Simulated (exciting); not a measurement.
K2HfF6, space group P-62m, F K edge of atom 7, with 2 Hf at 2.25 Å and 2 K at 2.64 Å (distorted tetrahedral, site symmetry m2m); the tensor is averaged over the atoms equivalent by symmetry. Method: exciting, all-electron LAPW+lo, LDA, exchange and screened direct term (singlet BSE), 2×2×4 shifted k points, 58 conduction bands, |G+q| up to 3 bohr⁻¹, full RPA screening with nempty = 92, Lorentzian half width 0.45 eV.

```xyz
9
Lattice="6.5204 0.0000 0.0000 -3.2602 5.6469 0.0000 0.0000 0.0000 3.5002" Properties=species:S:1:pos:R:3 pbc="T T T"
Hf    0.0000    0.0000    0.0000
K     0.0000    3.7646    1.7501
K     3.2602    1.8823    1.7501
F    -2.2228    3.8501    0.0000
F     1.0374    1.7968    0.0000
F     4.4457    0.0000    0.0000
F     1.4108    0.0000    1.7501
F     2.5548    4.4251    1.7501
F    -0.7054    1.2218    1.7501
```

Energy from the Kohn–Sham onset, core level to the lowest empty state found on the meshes used; scaled to the maximum of the polarisation mean:

```tsv
E (eV)	curve 1	curve 2
-6.0	0.01	0.02
-5.5	0.02	0.03
-5.0	0.02	0.04
-4.5	0.03	0.05
-4.0	0.04	0.07
-3.5	0.06	0.11
-3.0	0.12	0.20
-2.5	0.30	0.43
-2.0	0.53	1.19
-1.5	0.46	1.81
-1.0	0.29	0.70
-0.5	0.20	0.33
0.0	0.21	0.25
0.5	0.22	0.25
1.0	0.26	0.28
1.5	0.36	0.27
2.0	0.37	0.15
2.5	0.33	0.11
3.0	0.30	0.11
3.5	0.26	0.13
4.0	0.23	0.18
4.5	0.28	0.28
5.0	0.29	0.25
5.5	0.24	0.23
6.0	0.18	0.16
6.5	0.16	0.12
7.0	0.17	0.16
7.5	0.24	0.25
8.0	0.31	0.20
8.5	0.36	0.15
9.0	0.31	0.13
9.5	0.35	0.15
10.0	0.28	0.20
10.5	0.24	0.19
11.0	0.20	0.22
11.5	0.18	0.26
12.0	0.14	0.27
12.5	0.12	0.27
13.0	0.14	0.18
13.5	0.11	0.12
14.0	0.10	0.10
14.5	0.12	0.11
15.0	0.18	0.14
15.5	0.18	0.14
16.0	0.18	0.16
16.5	0.18	0.13
17.0	0.17	0.14
17.5	0.18	0.12
18.0	0.15	0.11
18.5	0.14	0.09
19.0	0.12	0.08
19.5	0.09	0.06
20.0	0.08	0.05
20.5	0.08	0.07
21.0	0.07	0.07
21.5	0.07	0.06
22.0	0.07	0.05
```

**Question.** The curves are the diagonal elements of Im ε for ε ∥ c and ⊥ c. Which is which?

Curve 1: ε ⊥ c, maxima -1.9 eV (0.55), 1.9 eV (0.37) and 8.4 eV (0.36); 5 lower ones aren't listed. Curve 2: ε ∥ c, maxima -1.6 eV (1.95), 1.2 eV (0.31) and 4.6 eV (0.29); 2 lower ones aren't listed. A K edge probes the empty p states along ε, which follow the bonds' lengths and directions.

Measured cost of this study's runs, whether or not they are used above (exciting, LDA, LAPW, K2HfF6, 9 atoms), all on 2 MPI ranks of Arm Neoverse V2, shared host:

| run | k-mesh | empty bands | runs | wall time |
| --- | --- | --- | --- | --- |
| SCF | 3×3×4 | – | 2 | 4 to 4.5 min each |
| core-level BSE | 2×2×4 | 58 | 1 | 20 min |

Each time is that of one step. Some steps read the files of earlier runs, which need not all be listed here.

[Banner, clock and machine lines of the logs are left out without a mark of their own.]

[Logs are printed without paths, hosts, clocks, repeated set-up lines and the standing remarks that a program may print on its own settings, such as how far it seeks lower states.]

[Hosts, paths, dates, database ids (printed as entryN), source tags and the programs' standing remarks are cut or masked in the printed files.]
